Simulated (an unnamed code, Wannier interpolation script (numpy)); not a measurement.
# FeNi: Hall response at cheaper and tighter settings

Aim: repeat the whole chain for FeNi with tighter settings, and see what each step buys.

Main program and level: unnamed code; PBE, plane waves, spinors with spin–orbit coupling; Wannier interpolation.

## (1) Set-up

It takes space group Cmmm (No. 65, orthorhombic). The conventional cell has a = 2.874 Å, b = 3.963 Å, c = 3.949 Å, α = 90.00°, β = 90.00°, γ = 90.00°. Nearest to Fe lie 4 Ni at 2.44 Å and 4 Fe at 2.45 Å. Nearest to Ni lie 4 Fe at 2.44 Å and 4 Ni at 2.45 Å. Farther neighbours are not listed.

The cell is taken from the Materials Project. The cell comes from a database of computed structures and need not be a phase that has been made.

## (2) Self-consistent run, the unnamed code

Anomalous and spin Hall currents need spin–orbit coupling here, so the states are spinors from the start. The run fixes the density and the energy scale for the windows of the Wannier step. With the coupling on, the direction of the moments lowers the symmetry and decides which components may be finite. A path through the zone is solved too, as a test for the model.

Starting order: parallel moments, majority spin along (0.00, 0.00, 1.00).

input.yaml

```yaml
crystal:
  lattice:
    - [1.437016, -1.981312, 0.0]
    - [1.437016, 1.981312, 0.0]
    - [0.0, 0.0, 3.949288]
  atoms:
    - { symbol: Fe, position: [0.0, 0.0, 0.0], spin: 2.8, spin_axis: [0.0, 0.0, 1.0] }
    - { symbol: Ni, position: [0.5, 0.5, 0.5], spin: 1.0, spin_axis: [0.0, 0.0, 1.0] }
kpoints:
  mp_grid: { grid: [7, 7, 4] }
  band_path:
    path:
      - [0.0, 0.0, 0.0]
      - [-0.5, 0.5, 0.0]
      - [-0.3815096059, 0.6184903941, 0.0]
      - [0.3815096059, 0.3815096059, 0.0]
      - [0.0, 0.0, 0.0]
      - [0.0, 0.0, 0.5]
    npoints: 15
scf:
  occupations: { method: fermi_dirac, width: 0.05 }
  n_extra_bands: 20
  max_iter: 120
hamiltonian:
  xc: pbe
  pseudopotentials: { kind: nc_fr }
magnetization:
  noncollinear: true
  spin_orbit: true
basis:
  ecutwfc: 930.0
output:
  write_bands: true
  eigenvalues: true
checkpoint:
  write: ck
```

Command:

```console
$ dft run input.yaml --threads 2 --pin off --max-ram 5120MiB --backend cpu --events-out ev --progress --plain --runs-dir out
```

Numbers of over 12 decimals in the logs are rounded to 6 here.

The program printed:

```text
Warning: basis.ecutwfc = 930 eV is below the records' recommended 1333.357926 eV, and the density's cutoff is lower with it unless basis.ecutrho_ratio is high enough to keep the records' density cutoff: compare with a run at a higher cutoff
scf.n_extra_bands = 20 over 34 filled bands (N_el = 34.0): the run solves 54 bands
Engine: dft, aarch64-unknown-linux-gnu
Pseudopotentials: kind: nc_fr
[...]
k-point 0: bands = [... 30 lower, 17.4469, 17.6802, 18.0591, 18.1938, 18.3856, 18.7581, 18.7848, 20.2495, ... 16 higher]
  k-point 1: bands = [... 30 lower, 17.3138, 17.3560, 17.5277, 17.6686, 17.8040, 18.0389, 18.4075, 20.0441, ... 16 higher]
  k-point 2: bands = [... 30 lower, 17.1999, 17.2803, 17.3506, 17.6480, 17.8859, 17.9105, 18.0386, 19.5871, ... 16 higher]
  k-point 47: bands = [... 30 lower, 17.8505, 18.1838, 18.3375, 18.9106, 19.3428, 20.8571, 21.7284, 21.9409, ... 16 higher]
[key lines of the parts left out:]
SCF converged after 18 iterations
Magnetization: |M| = 3.2644 μB,  M = (+0.0000, -0.0000, +3.2644) μB
Free energy (F): -7973.822164 eV
Fermi energy:    18.581448 eV
```

The job ended after 43 s (2 threads of Arm Neoverse V2, shared host; peak memory 0.5 GiB; 86 s of CPU time).

Numbers from this step:

```
Fermi energy  : 18.58 eV
magnetization : 3.264 μB
```

The run ends ferromagnetic, in the typed pattern.

The cutoff lies under the one recommended for these potentials, to save time; total energies need not be converged at it.

## (3) Wannier functions

Hall sums need up to millions of k-points, far too many to solve directly. Wannier functions carry the Hamiltonian from a coarse mesh to any point. States in the frozen window are kept exactly on the mesh, and the wide outer window gives the s and p orbitals states to project on.

Trial orbitals: Fe 4s, Fe 4p, Fe 3d, Ni 4s, Ni 4p and Ni 3d (36 spinor functions). The windows are counted from the Fermi energy of the run before: outer to 48.0 eV above it, frozen to 2.0 eV.

input.yaml, the sections that differ from step 2:

```yaml
kpoints:
  mp_grid: { grid: [7, 7, 4] }
checkpoint:
  read: ck
  post_process_only: true
output:
  wannier:
    kmesh: [5, 5, 3]
    projections:
      - { species: Fe, l: s, shell: 4 }
      - { species: Fe, l: p, shell: 4 }
      - { species: Fe, l: d, shell: 3 }
      - { species: Ni, l: s, shell: 4 }
      - { species: Ni, l: p, shell: 4 }
      - { species: Ni, l: d, shell: 3 }
    seedname: w
    disentanglement:
      window: [9.46, 66.58]
      frozen_window: [9.46, 20.58]
      conv_tol: 1.0e-07
      mix: 1.0
    minimise: true
    conv_tol: 1.0e-05
    max_iter: 1500
    write_tb: true
    ahc: { kmesh: [20, 20, 12], sigma_tolerance_s_per_cm: 10.0 }
# crystal, scf, hamiltonian, magnetization, basis: as in step 2
```

The program printed:

```text
[...]
Fe: the file doesn't list 4p, so it is added from the neutral free atom
Ni: the file doesn't list 4p, so it is added from the neutral free atom
[...]
Crystal: 2 atoms, lattice volume = 22.489 Å³
Basis set: ecut = 930 eV, 1421 PW (Γ)
Bands: 54, of which v1, the nominal top of the filled ones, is band 34 counted from 1 (33 counted from 0)
Symmetry: 4 space group operations + 4 with time reversal
[...]
k-point 2: bands = [... 30 lower, 17.1999, 17.2803, 17.3506, 17.6480, 17.8859, 17.9105, 18.0386, 19.5871, ... 16 higher]
  k-point 47: bands = [... 30 lower, 17.8505, 18.1838, 18.3375, 18.9106, 19.3428, 20.8571, 21.7284, 21.9409, ... 16 higher]
Wannier search: line search 1 of at most 1500: gauge-dependent spread (as the search counts it) 12.0674233 Å², largest recent change 4.2e0 Å² and fall left 4.6e-2 Å² against conv_tol 1.0e-5 Å², 0 stops escaped
[key lines of the parts left out:]
Magnetization: |M| = 3.2644 μB,  M = (+0.0000, -0.0000, +3.2644) μB
Free energy (F): -7973.822164 eV
Fermi energy:    18.581448 eV
```

Elapsed: 3.2 min, on 2 threads; peak memory 0.86 GiB.

Numbers from this step:

```
gauge-invariant spread                         : 19.21 Å²
total spread                                   : 23.92 Å²
line searches of the spread                    : 38
subspace iterations                            : 35
mean miss of frozen states between mesh points : 0.007725 eV
```

The run warns that some states missed the solver's threshold; the test on the path below shows whether that reached the model.

## (4) Berry-phase sums

The Berry curvature peaks sharply where spin–orbit coupling splits states near the Fermi energy, so the sum is repeated on finer meshes, and a temperature smooths the occupation step.

A script picks the subspace from the projections, lowers the spread by a short descent, and takes spin and orbital operators from the orthonormalised projections. Pairs of states closer than 0.02 eV are damped in the spin and orbital sums (the key broadening serves the optics alone). Meshes are rounded to multiples of the Wannier mesh, and the results are averaged over the point group, which imposes its zeros and equalities. The tops of the windows are set anew from the energies on the Wannier mesh. The key l_leaves_out drops the listed p shells from the orbital operator. Vectors are given as (σ_yz, σ_zx, σ_xy). The axis is that of the majority spin, which the programs print as a positive magnetization (up less down electrons); the magnetic moment of electrons points against their spin, so papers that count along it give the other sign.

berry.in

```
seed = w
model = projections
fermi_energy = 18.58145
temperature = 300
threads = 2
electrons = 18
moments = -0.000 0.000 2.586  -0.000 0.000 0.677
meshes = 20 20 12  45 45 27  65 65 39
reduce_mesh = true
outer_window = 9.46 66.48
frozen_window = 9.46 20.58
subspace_iterations = 15
spread_steps = 150
start = atomic
l_leaves_out = 2 5  # p shells of the metals
broadening = 0.05
plane = -0.0 -0.5 -0.5  0 1 0  0 0 1
plane_points = 61
node_window = 0.2
node_mesh = 14
tight_binding_limit = true
bands_file = bands.tsv
path = 0 0 0  -0.5 0.5 0  -0.38150961 0.61849039 0  0.38150961 0.38150961 0  0 0 0  0 0 0.5
check_window = 1.5
```

Command:

```console
$ python berry.py berry.in
```

The program printed:

```text
Wannier interpolation of Berry-phase quantities

 bands 88, functions 36, k-points 75 (5 5 3), neighbours 8
 states in the outer window: 60 to 71; frozen: 20 to 24
 subspace: Omega_I = 19.2263 A^2 after 15 iterations; least singular value of the projections 7.77e-02; spread descent 28 steps; share on the trial orbitals 0.9882
 total spread 31.2014 A^2
   n      centre (A)                     spread (A^2)
   1    0.0000    0.0000    0.0000     1.2803
   2    0.0000    0.0000    0.0000     1.3040
   3    0.0000    0.0000    0.0000     1.4391
   4    0.0000    0.0000    0.0000     1.4862
   5    0.0000    0.0000    0.0000     1.4448
   6    0.0000    0.0000    0.0000     1.4889
[...]
sums are averaged over 8 operations of the point group (4 with time reversal)
 Fermi level of the model for 18 electrons at 300 K: 18.5635 eV (-18 meV from the typed one)

 bands on the path within 1.5 eV of the Fermi level: miss against the run's own, r.m.s. 24.4 meV, largest 202 meV (1422 levels)
 model ready after 13 s

 anomalous Hall conductivity at the Fermi level (S/cm)
   mesh            T = 0: yz          zx          xy    |  T: yz          zx          xy       seconds   points summed
   20   20   12          0.0         0.0      -375.4  |         0.0         0.0      -405.7       5.8      4800
   45   45   27          0.0         0.0      -807.2  |         0.0         0.0      -716.5      11.2      9375
   65   65   39          0.0         0.0      -648.6  |         0.0         0.0      -607.4      30.3     25725
 mesh 20 20 12: spin Hall z:xy x:yz y:zx      28.9     569.0     224.5; orbital    1048.6    1661.4    1372.3; Nernst   0.000   0.000   1.119
 mesh 45 45 27: spin Hall z:xy x:yz y:zx     -58.6     406.6     161.9; orbital    1145.9    1651.9    1377.5; Nernst   0.000   0.000  -0.199
 mesh 65 65 39: spin Hall z:xy x:yz y:zx      -8.5     557.5     204.9; orbital    1124.2    1648.3    1356.4; Nernst   0.000   0.000   0.157
 without the off-diagonal position elements, mesh 45 45 27, at T:         0.0         0.0      -712.9
 largest part removed by the averaging on the shifted mesh 20 20 12 (noise of model and mesh): ahc 17, shc 236, ohc 51

 at the Fermi level, T = 300 K: states below 18.002, density of states 1.875 /eV a cell
 anomalous Nernst conductivity yz zx xy (A/(m K)):     0.000     0.000     0.157
 plasma energies xx yy zz (eV):    6.654    6.864    6.072
 spin moment of the model (muB):    0.000    0.000    3.329
 orbital moment about the atoms (muB):   0.0000   0.0000   0.1003
 spin Hall conductivity ((hbar/e) S/cm); rows current, columns field
   x         0.0        0.0        0.0
             0.0        0.0      557.5
             0.0      -92.6        0.0
   y         0.0        0.0    -1059.8
             0.0        0.0        0.0
           204.9        0.0        0.0
   z         0.0       -8.5        0.0
            28.5        0.0        0.0
             0.0        0.0        0.0
 orbital (atom-centred) Hall conductivity ((hbar/e) S/cm); rows current, columns field
   x         0.0        0.0        0.0
             0.0        0.0     1648.3
             0.0    -1160.3        0.0
   y         0.0        0.0    -1587.0
             0.0        0.0        0.0
          1356.4        0.0        0.0
   z         0.0     1124.2        0.0
         -1223.1        0.0        0.0
             0.0        0.0        0.0
[...]
curvature map on 61 x 61 points: largest |Omega| x y z (A^2)       15.6        5.2       16.8

 touching points of neighbouring bands within 0.2 eV: 37 found (10 s; the search isn't exhaustive)
    k (fractional)              lower band  E-EF (eV)  Chern number
   0.1572   0.3659   0.0000       18      -0.076 line or unresolved
   0.3659   0.1572   0.0000       18      -0.076 line or unresolved
   0.4357  -0.3452   0.0000       16       0.037 line or unresolved
  -0.3452   0.4357   0.0000       16       0.037 line or unresolved
  -0.2010  -0.3509   0.0000       18       0.119 line or unresolved
  -0.3509  -0.2010   0.0000       18       0.119 line or unresolved
  -0.0159  -0.0159   0.0934       20       0.117 line or unresolved
   0.0146  -0.4843  -0.5000       17       0.039 line or unresolved
  -0.4843   0.0146  -0.5000       17       0.039 line or unresolved
  -0.0526   0.4552  -0.5000       18       0.106 line or unresolved
   0.4552  -0.0526  -0.5000       18       0.106 line or unresolved
   0.4491  -0.0102  -0.4154       18      -0.181 line or unresolved
  -0.0102   0.4491  -0.4154       18      -0.181 line or unresolved
  -0.4783   0.2212  -0.5000       17       0.110 line or unresolved
   0.2212  -0.4783  -0.5000       17       0.110 line or unresolved
  -0.3144  -0.2505   0.0000       18       0.150 line or unresolved
  -0.2246   0.2246   0.3791       20       0.195       +1
   0.2246  -0.2246   0.3791       20       0.195       +1
  -0.2093   0.4371  -0.5000       17      -0.051 line or unresolved
   0.4371  -0.2093  -0.5000       17      -0.051 line or unresolved
   0.1609   0.1556  -0.5000       19      -0.143 line or unresolved
  -0.0102   0.4491   0.4154       18      -0.181 line or unresolved
   0.4491  -0.0102   0.4154       18      -0.181 line or unresolved
  -0.3061  -0.2577   0.0000       18       0.124 line or unresolved
  -0.0062  -0.1192   0.0000       19      -0.149 line or unresolved
  -0.1192  -0.0062   0.0000       19      -0.149 line or unresolved
   0.0997  -0.4169   0.0000       18      -0.038 line or unresolved
  -0.4169   0.0997   0.0000       18      -0.038 line or unresolved
   0.5000  -0.5000   0.2445       15      -0.181 line or unresolved
  -0.0544  -0.2789  -0.5000       19      -0.175 line or unresolved
  -0.2789  -0.0544  -0.5000       19      -0.175 line or unresolved
   0.0903  -0.2253   0.0000       19       0.153 line or unresolved
  -0.2253   0.0903   0.0000       19       0.153 line or unresolved
   0.0194   0.0905   0.0000       19      -0.165 line or unresolved
   0.0905   0.0194   0.0000       19      -0.165 line or unresolved
  -0.1622  -0.1543  -0.5000       19      -0.143 line or unresolved
  -0.1543  -0.1622  -0.5000       19      -0.143 line or unresolved

 done after 81 s
```

Elapsed: 82 s, on 2 threads; peak memory 0.4 GiB; 2.3 min of CPU time.

The model follows the run's bands within 1.5 eV of the Fermi energy to 24 meV r.m.s. and 202 meV at worst, inside the 50 and 400 meV that were set as limits.

On the meshes from coarse to fine the Hall conductivity along the spin axis at 300 K reads -406, -717 and -607 S/cm. The last step changes it by about 18 %, so the sum is not converged.

On the meshes from coarse to fine the spin Hall component z:xy at 300 K reads 29, -59 and -8 (hbar/e) S/cm. The value is small, and the last step changes it by about 50.

T = 300 K, mesh [65, 65, 39]. Anomalous Hall conductivity, xy against shift of the Fermi energy, zero at the neutral filling:

shift of the Fermi energy (eV), anomalous Hall conductivity, xy (S/cm) and a bar from the least value:
```
    -1.50       -780 ############
    -1.40       -587 ###############
    -1.35       -798 ############
    -1.25      -1520 
    -1.20      -1033 ########
    -1.10       -339 ###################
    -1.00       -543 ################
    -0.95       -743 #############
    -0.85      -1020 ########
    -0.75      -1290 ####
    -0.70      -1231 #####
    -0.60       -913 ##########
    -0.55       -683 ##############
    -0.45       -671 ##############
    -0.35       -694 ##############
    -0.30       -599 ###############
    -0.20       -487 #################
    -0.10       -534 ################
    -0.05       -552 ################
     0.00       -607 ###############
     0.05       -582 ###############
     0.10       -592 ###############
     0.20       -536 ################
     0.30       -340 ###################
     0.35       -242 #####################
     0.45       -189 ######################
     0.55       -137 #######################
     0.60        -64 ########################
     0.70        232 #############################
     0.75        304 ##############################
     0.85        -23 #########################
     0.95         -5 #########################
     1.00        126 ###########################
     1.10         21 #########################
     1.20       -142 #######################
     1.25       -233 #####################
     1.35       -213 ######################
     1.40       -115 #######################
     1.50         95 ###########################
```

T = 300 K, mesh [65, 65, 39]. Spin Hall conductivity, z:xy against shift of the Fermi energy, zero at the neutral filling:

```tsv
shift of the Fermi energy (eV)	spin Hall conductivity, z:xy ((hbar/e) S/cm)
-1.50	-380
-1.40	58.3
-1.35	281
-1.25	646
-1.20	531
-1.10	390
-1.00	251
-0.95	170
-0.85	147
-0.75	336
-0.70	425
-0.60	478
-0.55	426
-0.45	345
-0.35	253
-0.30	171
-0.20	78.4
-0.10	41.3
-0.05	6.8
0.00	-8.5
0.05	-23
0.10	-40.5
0.20	-2.8
0.30	37.5
0.35	59
0.45	66.9
0.55	81.1
0.60	110
0.70	172
0.75	165
0.85	97.6
0.95	81.2
1.00	89.1
1.10	36.7
1.20	-1.5
1.25	-23.1
1.35	-6.2
1.40	38.4
1.50	123
```

## (5) SCF on spinors, the unnamed code

The chain is run anew with the cutoff, the self-consistent mesh, the Wannier mesh and the top of the frozen window raised together, so their effects aren't told apart.

Starting order: parallel moments, majority spin along (0.00, 0.00, 1.00).

input.yaml, the sections that differ from step 3:

```yaml
kpoints:
  mp_grid: { grid: [9, 9, 5] }
  band_path:
    path:
      - [0.0, 0.0, 0.0]
      - [-0.5, 0.5, 0.0]
      - [-0.3815096059, 0.6184903941, 0.0]
      - [0.3815096059, 0.3815096059, 0.0]
      - [0.0, 0.0, 0.0]
      - [0.0, 0.0, 0.5]
    npoints: 15
basis:
  ecutwfc: 1070.0
output:
  write_bands: true
  eigenvalues: true
checkpoint:
  write: ck
# crystal, scf, hamiltonian, magnetization: as in step 3
```

Command:

```console
$ dft run input.yaml --threads 2 --pin off --max-ram 5120MiB --backend cpu --events-out ev --progress --plain --runs-dir out
```

The program printed:

```text
[...]
Crystal: 2 atoms, lattice volume = 22.489 Å³
Basis set: ecut = 1070 eV, 1821 PW (Γ)
Bands: 54, of which v1, the nominal top of the filled ones, is band 34 counted from 1 (33 counted from 0)
Symmetry: 4 space group operations + 4 with time reversal
[...]
k-points: 75 of 405 (time reversal used)
[...]
k-point 0: bands = [... 30 lower, 17.4368, 17.6581, 18.0740, 18.2337, 18.3768, 18.7672, 18.7799, 20.2277, ... 16 higher]
  k-point 1: bands = [... 30 lower, 17.3754, 17.4800, 17.5623, 17.7437, 17.9789, 18.0721, 18.5008, 20.1746, ... 16 higher]
  k-point 2: bands = [... 30 lower, 17.2636, 17.3293, 17.3952, 17.5918, 17.7623, 18.0643, 18.0935, 19.6995, ... 16 higher]
  k-point 74: bands = [... 30 lower, 17.9094, 18.2575, 18.5527, 18.9726, 19.4375, 20.9696, 21.3094, 22.2519, ... 16 higher]
[key lines of the parts left out:]
SCF converged after 14 iterations
Magnetization: |M| = 3.2559 μB,  M = (-0.0000, +0.0000, +3.2559) μB
Free energy (F): -7975.274665 eV
Fermi energy:    18.601184 eV
```

Wall time 68 s (2 threads); peak memory 0.66 GiB.

Numbers from this step:

* Fermi energy: 18.60 eV
* magnetization: 3.256 μB

The run ends ferromagnetic, in the typed pattern.

Against the run before, the free energy moves by -726 meV an atom.

[end of part 1 of 3]

[Logs and program files are shortened in this print: banners, set-up blocks, solver, clock and traceback lines can be left out without a mark of their own.]

[Logs are printed without paths, hosts, clocks, repeated set-up lines and the standing remarks that a program may print on its own settings, such as how far it seeks lower states.]

[Hosts, paths, dates, database ids (printed as entryN), source tags and the programs' standing remarks are cut or masked in the printed files.]

[Where a cell is said to come from a database of computed structures, the database is the Materials Project.]

[Lattice constants of own cells that a recipe calls measured were typed without a cited source.]
